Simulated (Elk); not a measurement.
## MgI2: what the settings do to the optical spectrum

Settings are changed, step by step, from a base run on MgI2. The cell comes from an older database entry, whose edges can differ from later determinations, mostly by under a per cent.

Calculated with Elk 11.2.3 (patched build); DFT, PBE, all-electron APW+lo, Dirac cores, scalar-relativistic bands, independent-particle optical response without local fields.

This is a report of a sequence of runs, with most program output left out.

The database entry behind the starting cell has ideal inner coordinates that were not refined, so it need not match the best structure at ambient conditions.

## 1. Starting point

It takes space group P-3m1 (No. 164, trigonal). Conventional cell: a = 4.140 Å, b = 4.140 Å, c = 6.880 Å, α = 90.00°, β = 90.00°, γ = 120.00°. I has 3 Mg at 2.94 Å nearest. Nearest to Mg lie 6 I at 2.94 Å. Farther neighbours and most contacts between anions are not listed.

Structure file:

```cif
data_structure
_symmetry_space_group_name_H-M 'P-3m1'
_symmetry_Int_Tables_number 164
_cell_length_a 4.1400
_cell_length_b 4.1400
_cell_length_c 6.8800
_cell_angle_alpha 90.000
_cell_angle_beta 90.000
_cell_angle_gamma 120.000
_cell_volume 102.12
loop_
_atom_site_label
_atom_site_type_symbol
_atom_site_symmetry_multiplicity
_atom_site_Wyckoff_symbol
_atom_site_fract_x
_atom_site_fract_y
_atom_site_fract_z
_atom_site_occupancy
I1 I 2 d 0.66667 0.33333 0.75000 1
Mg1 Mg 1 a 0.00000 0.00000 0.00000 1
```

## 2. Ground state

First the ground state: is it a metal or has it a gap?

This step: DFT, PBE, all-electron APW+lo, Dirac cores, scalar-relativistic bands, ground state (Elk 11.2.3 (patched build)).

The input, elk.in:

```
tasks
  0
  120

xctype
  20

nempty
  14

lorbcnd
  .true.

rgkmax
  7.0

swidth
  0.0018375

maxscl
  100

epsengy
  1e-05

sppath
  './'

avec
  7.823466155986 0.000000000000 0.000000000000
  -3.911733077993 6.775320436732 0.000000000000
  0.000000000000 0.000000000000 13.001315737425

atoms
  2
  'I.in'
  2
  0.666666666667 0.333333333333 0.750000000000   0.000 0.000 0.000
  0.333333333333 0.666666666667 0.250000000000   0.000 0.000 0.000
  'Mg.in'
  1
  0.000000000000 0.000000000000 0.000000000000   0.000 0.000 0.000

ngridk
  9 9 5
```

Started as:

```console
> OMP_NUM_THREADS=4 elk
```

It took 21 s on 4 threads of Arm Neoverse V2, shared host; peak memory 0.18 GiB; 73 s of CPU time.

This step gave:

```
total energy           : -14439 Ha
Fermi energy           : 3.312 eV
DOS at the Fermi level : 1.99e-9 states/eV/cell
gap on the k-mesh      : 3.467 eV
direct gap on the mesh : 3.646 eV
```

There is a gap, 3.47 eV on this mesh (points off the mesh can give less), so no carriers' term is needed.

## 3. Independent particles

With the density converged, the vertical transitions are summed over the zone.

This step: DFT, PBE, all-electron APW+lo, Dirac cores, scalar-relativistic bands, independent-particle optical response without local fields (Elk 11.2.3 (patched build)).

Edit elk.in of step 2 so:

```diff
@@ -1,4 +1,7 @@
 tasks
-  0
-  120
+  121
+
+optcomp
+  1 1
+  3 3
 
@@ -17,9 +20,7 @@
 swidth
-  0.0018375
+  0.0073499
 
-maxscl
-  100
-
-epsengy
-  1e-05
+wplot
+  400 100 0
+  0.0 0.80849
```

Started as:

```console
> OMP_NUM_THREADS=4 elk
```

Elapsed: 2.7 s, on 4 threads; peak memory 0.05 GiB; 11 s of CPU time.

This step gave:

```
electronic dielectric constant ε∞, mean over x, y and z (by symmetry where fewer were run) : 4.943
main peak of Im epsilon, first axis                                                        : 6.480 eV
centre of weight of the strongest loss peak in the window                                  : 17.07 eV
```

Values under the direct gap are tails of Lorentzian lines. Im ε against photon energy; read off at these points:

```
photon energy (eV)   E ∥ x   E ∥ z
               0.0       0       0
               1.0  0.0431  0.0402
               2.0   0.107  0.0991
               3.0   0.264   0.239
               4.0    1.43    1.22
               5.0    6.77    4.58
               6.0    7.33    9.84
               6.2    8.12    10.4
               6.5    8.64    9.87
               7.0    8.29    8.71
               8.0    5.94    6.56
               9.0    3.03    2.77
              10.0    2.29    2.03
              11.0    1.53    1.45
              12.0    1.07    1.15
              13.0   0.854   0.890
              14.0   0.628   0.656
              15.0   0.592   0.578
              16.0   0.451   0.424
              17.0   0.378   0.398
              18.0   0.314   0.305
              19.0   0.275   0.269
              20.0   0.196   0.213
              21.0   0.193   0.190
```

The Im ε (E ∥ x) has its highest peak at 6.49 eV. 

## 4. RPA with local fields

The induced potential is part of this response.

This step: DFT, PBE, all-electron APW+lo, Dirac cores, scalar-relativistic bands, RPA, optical limit (Elk 11.2.3 (patched build)).

Edit elk.in of step 3 so:

```diff
@@ -1,3 +1,9 @@
 tasks
-  121
+  320
+
+fxctype
+  1
+
+gmaxrf
+  2.2
```

Started as:

```console
> OMP_NUM_THREADS=4 elk
```

It took 18 min on 4 threads; peak memory 0.17 GiB.

The run was cut off at its time limit.

## 5. ALDA kernel

The adiabatic LDA kernel adds short-range exchange and correlation to the response; in crystals it binds no excitons.

This step: DFT, PBE, all-electron APW+lo, Dirac cores, scalar-relativistic bands, linear-response TDDFT with the ALDA kernel, optical limit (Elk 11.2.3 (patched build)).

Edit elk.in of step 4 so:

```diff
@@ -4,3 +4,3 @@
 fxctype
-  1
+  3
```

Started as:

```console
> OMP_NUM_THREADS=4 elk
```

Elapsed: 17 min, on 4 threads; peak memory 0.48 GiB.

Read-outs, printed or worked out from the files:

- electronic dielectric constant ε∞, mean over x, y and z (by symmetry where fewer were run): 4.310
- main peak of Im epsilon, first axis: 6.317 eV
- centre of weight of the strongest loss peak in the window: 16.31 eV

The runs together, line E ∥ x. The Im ε, E ∥ x by photon energy; read off at these points:

```csv
photon energy (eV),base run,ALDA kernel
0.0,0,-
1.0,0.0431,0.0371
2.0,0.107,0.0926
3.0,0.264,0.232
4.0,1.43,1.34
5.0,6.77,5.76
6.0,7.33,6.42
6.3,8.45,6.92
6.5,8.64,6.81
7.0,8.29,6.06
8.0,5.94,5.20
9.0,3.03,2.84
10.0,2.29,2.20
11.0,1.53,1.65
12.0,1.07,1.18
13.0,0.854,0.922
14.0,0.628,0.634
15.0,0.592,0.549
16.0,0.451,0.497
17.0,0.378,0.398
18.0,0.314,0.362
19.0,0.275,0.347
20.0,0.196,0.249
21.0,0.193,0.235
```

ε∞ goes from 4.94 to 4.31, the main peak goes from 6.48 to 6.32 eV and the centre of weight of the strongest loss peak goes from 17.1 to 16.3 eV, at 44 times the base run's time with the bands' step included (this step alone took 17 min, against 2.7 s).

## 6. Summary of results

| Quantity | Value |
| --- | --- |
| electronic dielectric constant ε∞, mean over x, y and z (by symmetry where fewer were run) (independent particles) | 4.94 |
| main peak of Im epsilon, first axis | 6.48 eV |
| centre of weight of the strongest loss peak in the window, first axis | 17.1 eV |

ε∞ moves in “ALDA kernel, local fields included” (-13 %). On the mesh the gap is 3.47 eV and the least direct gap 3.65 eV, so on this mesh the band edges lie at different points. In the base spectrum excitons and phonon-assisted transitions are missing, and so are local fields; PBE gaps are as a rule too small, which pulls the onset down and ε∞ up. Spin-orbit coupling is left out although heavy atoms are present. The sum runs over mesh points, so small or evenly spaced maxima can still be ripples of the mesh. Besides steps told in other documents, this task had 1 step that ran out of time; those not told in a step above aren't shown.

[Machine, clock and banner lines and Python warnings are left out of the logs.]

[Logs are printed without paths, hosts, clocks, repeated set-up lines and the standing remarks that a program may print on its own settings, such as how far it seeks lower states.]

[Hosts, paths, dates, database ids (printed as entryN), source tags and the programs' standing remarks are cut or masked in the printed files.]
